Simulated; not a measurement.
**The GaP/InP superlattice along [001]: levels across the interface**

Wanted: how the levels line up in the GaP/InP superlattice along [001]. Spin–orbit coupling is left out of the bands throughout.

Program: an electronic-structure code. Level of theory: DFT, LDA, plane-wave PAW, scalar-relativistic; PAW set soft_1. Results are calculated unless marked as measured.

Report form: the programs' logs are mostly left out.

## Step 1: The structure

The cell holds 16 atoms: 4 Ga, 8 P and 4 In. Its edges and angles: a = 3.927 Å, b = 3.927 Å, c = 23.075 Å, α = 90.0°, β = 90.0°, γ = 90.0°. It derives from GaP and InP. How the cell was made: superlattice; lower half GaP; upper half InP; 8 atomic planes a side; in-plane lattice 5.5531 Å as the cubic edge; in-plane lattice (Å): 5.5531. The structure's axis is c.

## Step 2: Relaxation

Atoms near a foreign or missing neighbour move off the ideal sites, so they are relaxed first.

The input, input.yaml:

```yaml
crystal:
  lattice:
    - [3.9266523443, 0.0, 0.0]
    - [0.0, 3.9266523443, 0.0]
    - [0.0, 0.0, 23.07455]
  atoms:
    - { symbol: Ga, position: [0.0, 0.0, 0.0] }
    - { symbol: P, position: [0.5, 0.0, 0.0578300823] }
    - { symbol: Ga, position: [0.5, 0.5, 0.1156601646] }
    - { symbol: P, position: [0.0, 0.5, 0.1734902468] }
    - { symbol: Ga, position: [0.0, 0.0, 0.2313203291] }
    - { symbol: P, position: [0.5, 0.0, 0.2891504114] }
    - { symbol: Ga, position: [0.5, 0.5, 0.3469804937] }
    - { symbol: P, position: [0.0, 0.5, 0.4048105759] }
    - { symbol: In, position: [0.0, 0.0, 0.4626406582] }
    - { symbol: P, position: [0.5, 0.0, 0.5298105759] }
    - { symbol: In, position: [0.5, 0.5, 0.5969804937] }
    - { symbol: P, position: [0.0, 0.5, 0.6641504114] }
    - { symbol: In, position: [0.0, 0.0, 0.7313203291] }
    - { symbol: P, position: [0.5, 0.0, 0.7984902468] }
    - { symbol: In, position: [0.5, 0.5, 0.8656601646] }
    - { symbol: P, position: [0.0, 0.5, 0.9328300823] }
kpoints:
  mp_grid: { grid: [6, 6, 1] }
scf:
  occupations: { method: fermi_dirac, width: 0.02 }
  n_extra_bands: 16
hamiltonian:
  xc: lda
  pseudopotentials: { kind: paw, paw: { folder: soft_1 }, xc_functional: pbe }
output:
  forces: true
relax:
  f_tol: 0.03
  max_steps: 40
  cell: { fix: [a, b, angles] }
```

The run is started by

```console
> dft run input.yaml --threads 4 --pin off --max-ram 11264MiB --backend cpu --events-out ev --progress --plain --runs-dir out
```

It took 53 s on 4 threads of Arm Neoverse V1, shared host; peak memory 1.1 GiB.

The steps of the relaxation:

```csv
step,energy less that of the first step (eV),largest force component (eV/Å),pressure (GPa),volume (Å³)
1,0.0000,1.7262,-0.24,355.78
2,-0.3959,0.2190,0.82,349.55
3,-0.4061,0.0057,0.63,350.27
4*,-0.4055,0.0057,0.63,350.27
```

Relaxation steps marked * repeat the geometry before them on a plane-wave basis chosen anew for their cell, so energy and pressure can jump there.

The run keeps the 4 symmetry operations that it works with, so distortions that break them were not tested.

```csv
cell as run,before,after,change
a (Å),3.927,3.927,+0.0 %
b (Å),3.927,3.927,+0.0 %
c (Å),23.075,22.718,-1.5 %
volume (Å³/atom),22.24,21.89,-1.5 %
```

The atoms that moved most (Å, as changes of fractional coordinates times the final cell):

```csv
atom,dx,dy,dz,length
P16,0.000,0.000,0.133,0.133
P8,0.000,0.000,-0.133,0.133
In15,0.000,0.000,0.118,0.118
Ga7,0.000,0.000,-0.117,0.117
P14,0.000,0.000,0.117,0.117
P6,0.000,0.000,-0.116,0.116
In13,0.000,0.000,0.113,0.113
Ga5,0.000,0.000,-0.112,0.112
```

Final coordinates:

```cif
data_structure
_symmetry_space_group_name_H-M 'P 1'
_symmetry_Int_Tables_number 1
_cell_length_a 3.9267
_cell_length_b 3.9267
_cell_length_c 22.7176
_cell_angle_alpha 90.000
_cell_angle_beta 90.000
_cell_angle_gamma 90.000
_cell_volume 350.27
loop_
_atom_site_label
_atom_site_type_symbol
_atom_site_fract_x
_atom_site_fract_y
_atom_site_fract_z
_atom_site_occupancy
Ga1 Ga 0.00000 0.00000 0.99574 1
P2 P 0.50000 0.00000 0.05343 1
Ga3 Ga 0.50000 0.50000 0.11106 1
P4 P 0.00000 0.50000 0.16873 1
Ga5 Ga 0.00000 0.00000 0.22639 1
P6 P 0.50000 0.00000 0.28406 1
Ga7 Ga 0.50000 0.50000 0.34182 1
P8 P 0.00000 0.50000 0.39896 1
In9 In 0.00000 0.00000 0.46686 1
P10 P 0.50000 0.00000 0.53416 1
In11 In 0.50000 0.50000 0.60153 1
P12 P 0.00000 0.50000 0.66892 1
In13 In 0.00000 0.00000 0.73627 1
P14 P 0.50000 0.00000 0.80362 1
In15 In 0.50000 0.50000 0.87086 1
P16 P 0.00000 0.50000 0.93869 1
```

Numbers from this step:

```
free energy         : -42469.0548 eV
Fermi energy        : 7.893 eV
gap by band count   : 0.9822 eV
symmetry operations : 4
pressure            : 0.6298 GPa
```

The relaxation ends with a largest force component of 0.0057 eV/Å.

## Step 3: Layer-resolved bands, DOS and potential

The main run: states along the in-plane path, weighed by the side they lie on, with the projected DOS and the planar potential.

The input, input.yaml:

```yaml
crystal:
  lattice:
    - [3.9266523443, 0.0, 0.0]
    - [0.0, 3.9266523443, 0.0]
    - [0.0, 0.0, 22.7175952731]
  atoms:
    - { symbol: Ga, position: [0.0, 0.0, -0.0042598145] }
    - { symbol: P, position: [0.5, 0.0, 0.0534315534] }
    - { symbol: Ga, position: [0.5, 0.5, 0.1110608749] }
    - { symbol: P, position: [0.0, 0.5, 0.1687328554] }
    - { symbol: Ga, position: [0.0, 0.0, 0.2263920562] }
    - { symbol: P, position: [0.5, 0.0, 0.2840618028] }
    - { symbol: Ga, position: [0.5, 0.5, 0.3418239952] }
    - { symbol: P, position: [0.0, 0.5, 0.3989577989] }
    - { symbol: In, position: [0.0, 0.0, 0.4668649297] }
    - { symbol: P, position: [0.5, 0.0, 0.5341622172] }
    - { symbol: In, position: [0.5, 0.5, 0.6015255546] }
    - { symbol: P, position: [0.0, 0.5, 0.6689191567] }
    - { symbol: In, position: [0.0, 0.0, 0.7362743416] }
    - { symbol: P, position: [0.5, 0.0, 0.8036240274] }
    - { symbol: In, position: [0.5, 0.5, 0.8708607411] }
    - { symbol: P, position: [0.0, 0.5, 0.9386931753] }
kpoints:
  mp_grid: { grid: [6, 6, 1] }
scf:
  occupations: { method: fermi_dirac, width: 0.02 }
  n_extra_bands: 18
hamiltonian:
  xc: lda
  pseudopotentials: { kind: paw, paw: { folder: soft_1 }, xc_functional: pbe }
output:
  forces: true
  stress: true
  write_potential: true
  volumetric_format: []
  dos:
    projected: true
    de: 0.05
    e_range: [-30, 12]
    nscf_kmesh: { grid: [10, 10, 2] }
    method: { smearing: { sigma: 0.1, scheme: gaussian } }
  eigenstates:
    kpoints:
      - [0.5, 0.5, 0.0]
      - [0.46428571, 0.46428571, 0.0]
      - [0.42857143, 0.42857143, 0.0]
      - [0.39285714, 0.39285714, 0.0]
      - [0.35714286, 0.35714286, 0.0]
      - [0.32142857, 0.32142857, 0.0]
      # [... 26 more points ...]
      - [0.5, 0.4, 0.0]
      - [0.5, 0.45, 0.0]
    e_range: [-8.0, 6.0]
    unfold:
      supercell_matrix: [[1, 0, 0], [0, 1, 0], [0, 0, 1]]
      layers: { axis: 3, edges: [0.11349, 0.29132, 0.60415, 0.79132] }
```

It took 2.6 min on 4 threads; peak memory 1.8 GiB.

This step gave:

* gap on the k-mesh: 0.9822 eV
* zero of energy: valence-band maximum
* share of occupied states in no projected shell: 0.0024 of the occupied states in the window

A(k,E), total over k along the path and E. Zero: valence-band maximum.

Ten even steps from '0' (0.2 eV⁻¹) to '9' (13.0 eV⁻¹), each cell a mean:
```
00322334555554445431000000233235300
13234445465444443211122222113421331
64344542235444444433212222444332136
34542111001433334432332332222456643
33221100000033233222233112100002233
11000000000002321000000110000000001
00000000000000100000000000000000000
00000000000012321111000000000000000
00000000012344444432222211000000000
00000001333332223333433445200000000
00000134434434443434466555552000000
00013542222245554443433423556621000
23477444344553335322121244444477432
99964312434433223432112200145555899
76433344343211111132210122223445567
12333333410122122012121000000022221
00001222002100000110201000000000000
00001111110000000011020100000000000
11222222000011111001202222222332111
33322211221110001122132344433322333
01222111111000000011223222222343110
44321100000000000000000000000001344
```
Columns: k along the path (Å⁻¹) from 0 to 2.73; rows upwards: E (eV) from -7.20 to 3.74.

A(k,E), GaP middle over k along the path and E. Zero: valence-band maximum.

Ten even steps from '0' (0.04 eV⁻¹) to '9' (2.34 eV⁻¹), each cell a mean:
```
00322445864454445441000000232125300
13235454496433333210011112224420331
64344431128543333422111223554432136
24442101001632224443443332111356642
22211100000164345333333112100001222
10000000000015652100000110000000001
00000000000000100000000000000000000
00000000000111211100000000000000000
00000000023334344432100000000000000
00000001432243333234532221100000000
00000135324423433323478898442000000
00012642222235443343445535755620000
22477444333453335334331244553377422
78963211234456665642122100157435887
97322233366422222232210011123754489
24554455731122122113121000000134432
00011223112100000210201000000000000
00000121210000000011020000000000000
00001221000111111001102111111000000
00013211221110001122121233333210000
11353232211100001112345544556786211
88643210000000000000001122111124788
```
Columns: k along the path (Å⁻¹) from 0 to 2.73; rows upwards: E (eV) from -7.20 to 3.74.

A(k,E), InP middle over k along the path and E. Zero: valence-band maximum.

Ten even steps from '_' (0.04 eV⁻¹) to '@' (2.89 eV⁻¹), each cell a mean:
```
____--....--..::::::++++==------====::..____________..::::..::++::____
..::::::==----==--::::======--==--......::::::........__::--..__----..
**------======::::--::::==--==----------::..........::::----::....--**
::--==--::......______....------::::............::....::::==++++++--::
--::::......____________....__....__............__....________::::----
..__________________________..______________________________________..
______________________________________________________________________
________________________..::--::........______________________________
__________________....--==----====--::::::::::::::..__________________
________________::----::::::....::::::::------==++**--________________
____________::----------::------------======--......++++..____________
______..::====::::::::::==++++++------::::....::......--**==::________
::::==**++------::==++++==::..::--....____......----::::--==++**==::::
@@@@##++--::..::==--::..__________--::::....::..____..::::==++++**%%@@
--==--------====::::..______________::..::..____............::======--
____........::....______..........____::......________________________
__________::....____....__________..____::__..________________________
______..::....__....________________....__::__........________________
....----::::::..________..........______::__::::::::----====++==::....
++++==--::::............__________........------======----::::--==++++
______________________________________________..______________________
______________________________________________________________________
```
Columns: k along the path (Å⁻¹) from 0 to 2.73; rows upwards: E (eV) from -7.20 to 3.74.

Peaks of A(k,E) at the labelled points: for each region the eleven nearest the zero at most, each over 6 % of that point's highest, less those above the energy where the solved bands run out; weight and spread sum the levels within three half widths or 0.3 eV, so near peaks share levels. Peaks of the spectral function, the first 40 of 84 rows:

```csv
point,weight on,E (eV),A (1/eV),weight near the peak,rms spread of levels (eV)
M,total,-5.92,8.449,4,0.029
M,total,-3.58,9.827,8,0.207
M,total,-3.16,18.1,14,0.248
M,total,-2.8,11.19,12,0.183
M,total,1.34,5.152,4,0.194
M,total,1.72,5.49,4,0.194
M,total,2.38,10.23,8,0.168
M,total,2.7,9.953,8,0.168
M,GaP middle,-7.06,2.791,1.537,0.062
M,GaP middle,-3.6,3.041,1.895,0.175
M,GaP middle,-3.16,2.346,2.345,0.304
M,GaP middle,-2.78,1.921,1.631,0.193
M,GaP middle,1.34,0.767,0.633,0.193
M,GaP middle,1.72,0.935,0.633,0.193
M,GaP middle,2.4,1.849,1.379,0.164
M,GaP middle,2.7,1.654,1.379,0.164
M,InP middle,-5.92,2.837,1.376,0.028
M,InP middle,-3.12,4.262,2.698,0.18
M,InP middle,-2.8,2.169,2.61,0.158
M,InP middle,1.34,1.107,0.814,0.193
M,InP middle,1.72,1.038,0.814,0.193
M,InP middle,2.4,1.901,1.533,0.16
M,InP middle,2.68,2.022,1.533,0.16
Γ,total,-3.02,5.276,4,0.205
Γ,total,-2.6,5.725,6,0.345
Γ,total,-2.16,6.333,8,0.348
Γ,total,-1.76,10.39,8,0.225
Γ,total,-0.66,7.652,5,0.189
Γ,total,-0.02,5.676,3,0.112
Γ,total,1.08,6.357,3,0.059
Γ,total,1.62,5.294,2,0.031
Γ,total,2.14,6.106,3,0.1
Γ,total,2.7,6.841,5,0.221
Γ,total,3.38,6.84,6,0.27
Γ,GaP middle,-2.62,1.105,1.607,0.325
Γ,GaP middle,-2.16,0.996,1.323,0.351
Γ,GaP middle,-1.76,1.788,1.256,0.211
Γ,GaP middle,-0.74,1.545,0.761,0.069
Γ,GaP middle,-0.24,0.786,0.619,0.249
Γ,GaP middle,-0.02,0.729,0.406,0.119
```

The DOS has structure finer than the step of the table below, so its rows give means over 1 eV, whole bins alone (the curve runs from -16.8 to 3.53 eV). Peaks (eV: height): total -14.9: 148, -14.3: 120; P 3p -2.7: 8.59, -2.3: 8.81, -1.8: 8.48, -1.2: 7.30; P 3s -15.0: 1.01, -14.6: 1.60, -9.8: 5.32, 2.3: 1.95; Ga 4p -3.9: 1.66, -2.7: 1.88, -2.3: 1.88, 2.4: 2.15; In 5p -9.6: 1.59, -2.7: 1.92, -1.9: 1.60, 2.3: 2.38.

DOS against E, zero at the valence-band maximum; means over each step; 7 of 9 lines; values in states/eV/cell:

```csv
E (eV),total,P 3p,P 3s,Ga 4p,In 5p,Ga 4s,In 5s
-16,0,0,0,0,0,0,0
-15,45.4,0.139,0.455,0.0492,0.0545,0.0122,0.0122
-14,34.6,0.262,0.161,0.00987,0.0378,0.00336,0.00956
-13,0.0716,0.00114,0.0347,0.00411,0.00145,0.0272,0.00210
-12,1.72,0.0639,0.781,0.225,0.0817,0.373,0.158
-11,4.71,0.212,2.23,0.672,0.436,0.563,0.412
-10,8.36,0.221,4.65,1.07,1.11,0.355,0.500
-9,1.14,0.0106,0.698,0.0470,0.267,0.00491,0.0281
-8,0,0,0,0,0,0,0
-7,2.90,1.31,0.123,0.204,0.0406,1.10,0.0913
-6,7.02,3.21,0.456,0.339,0.346,0.993,1.59
-5,3.22,1.49,0.420,0.156,0.185,0.294,0.620
-4,5.40,3.05,0.299,1.01,0.520,0.198,0.251
-3,10.4,6.47,0.286,1.59,1.47,0.212,0.247
-2,11.5,7.94,0.179,1.50,1.48,0.118,0.159
-1,6.70,5.09,0.0688,0.556,0.763,0.0326,0.0604
0,0.810,0.690,0.00285,0.0301,0.0654,9.8e-4,0.00200
1,0.543,0.0720,0.114,0.116,0.0719,0.0861,0.0386
2,8.29,1.74,1.29,1.27,1.33,0.943,0.884
3,9.68,2.55,1.12,1.34,1.42,0.890,1.12
```

Simulated valence spectra by photon energy, shown to 13 eV, since a deeper line would dwarf them at some energies; the 100 % can be that line's tail at the edge; this run's widths, added to any smearing of the DOS itself: Gaussian 0.35 eV, Lorentzian 0.1 eV plus 0.08 an eV of depth. Table of intensity by binding energy, zero at the valence-band maximum; values in % of the maximum within 13 eV:

```csv
binding energy (eV),21.2 eV,150 eV,1486.7 eV,9251.7 eV
-1.0,1.66,2.36,1.37,1.62
-0.5,2.65,2.98,1.60,1.98
0.0,10.1,7.18,2.79,3.32
0.5,32.7,19.3,6.30,8.16
1.0,63.2,34.5,11.2,16.9
1.5,86.9,45.5,15.1,24.7
2.0,97.7,49.7,17.4,31.4
2.5,99.0,50.0,18.8,38.7
3.0,83.2,42.2,17.0,37.7
3.5,67.8,35.6,15.8,38.2
4.0,44.1,25.9,12.6,33.3
4.5,22.9,18.2,10.8,35.4
5.0,22.2,19.8,12.9,48.6
5.5,28.8,25.5,17.0,73.8
6.0,33.1,29.4,19.9,89.9
6.5,28.4,27.1,18.7,77.6
7.0,14.6,17.6,12.5,42.5
7.5,6.20,12.0,8.90,20.3
8.0,4.36,11.9,9.28,16.7
8.5,4.92,14.4,11.9,21.1
9.0,8.70,21.0,19.0,38.1
9.5,17.1,33.9,32.6,74.3
10.0,21.7,43.5,41.3,98.8
10.5,18.7,44.4,40.8,94.2
11.0,12.3,43.2,38.6,78.4
11.5,-,45.0,39.5,63.9
12.0,-,51.8,45.7,53.4
12.5,-,67.4,61.9,50.3
```

Maxima picked by a test of local sharpness, so broad peaks and shoulders can be missing; peaks within 0.45 eV of a curve's cut are left out. Valence peaks, by row:

```csv
photon energy (eV),binding energy (eV),height (% of the maximum within 13 eV),main shell,its share (%)
21.2,9.999,21.75,In 5p,32.3
21.2,5.899,33.41,P 3p,78.39
21.2,2.399,100,P 3p,70.36
150,14.85,811.5,Ga 3d,98.79
150,10.3,44.69,Ga 3d,45.61
150,5.949,29.46,P 3p,53.88
150,2.399,50.56,P 3p,84.44
1487,14.45,487.1,In 4d,74.45
1487,10.2,41.87,P 3s,45.61
1487,5.949,19.91,In 5s,27.78
1487,2.499,18.86,P 3p,36.13
9252,14.35,259.8,In 4d,89.11
9252,10.15,100,P 3s,58.98
9252,5.949,90.49,In 5s,55.16
9252,3.349,38.89,In 5s,27.14
9252,2.599,39.06,In 5p,26.94
```

From the valence-band maximum. The planar mean, electrostatic potential by z:

z (Å), planar mean, electrostatic potential (eV) and a bar from the least value:
```
      0.0       2.20 ##############################
      0.5      -1.83 ##############
      1.0      -4.69 ##
      1.5      -4.51 ###
      2.0      -1.10 #################
      2.5       2.27 ##############################
      3.0      -0.62 ###################
      3.5      -4.36 ####
      4.0      -4.77 ##
      4.5      -2.28 ############
      5.0       1.97 #############################
      5.5       0.50 #######################
      6.0      -3.89 ######
      6.5      -4.90 ##
      7.0      -3.30 ########
      7.5       1.26 ##########################
      8.0       1.45 ###########################
      8.5      -3.15 #########
      9.0      -4.71 ##
      9.5      -3.39 ########
     10.0      -3.30 ########
     10.5      -5.30 
     11.0      -4.37 ####
     11.5      -2.61 ###########
     12.0      -4.38 ####
     12.5      -3.66 ######
     13.0      -3.04 #########
     13.5      -5.18 
     14.0      -4.62 ###
     14.5      -2.58 ###########
     15.0      -4.24 ####
     15.5      -3.91 ######
     16.0      -2.81 ##########
     16.5      -5.02 #
     17.0      -4.86 ##
     17.5      -2.69 ##########
     18.0      -4.08 #####
     18.5      -4.12 #####
     19.0      -2.68 ##########
     19.5      -4.83 ##
     20.0      -5.06 #
     20.5      -2.84 ##########
     21.0      -3.95 #####
     21.5      -4.63 ###
     22.0      -2.16 ############
     22.5       2.03 #############################
```

(Continued in part 2 of 2.)

[Logs are printed without paths, hosts, clocks, repeated set-up lines and the standing remarks that a program may print on its own settings, such as how far it seeks lower states.]

[Hosts, paths, dates, database ids (printed as entryN), source tags and the programs' standing remarks are cut or masked in the printed files.]

[Maps of the electrostatic potential energy from the program leave out the sawtooth potential of an applied field or a dipole correction, so their vacuum need not be flat; work functions include it.]
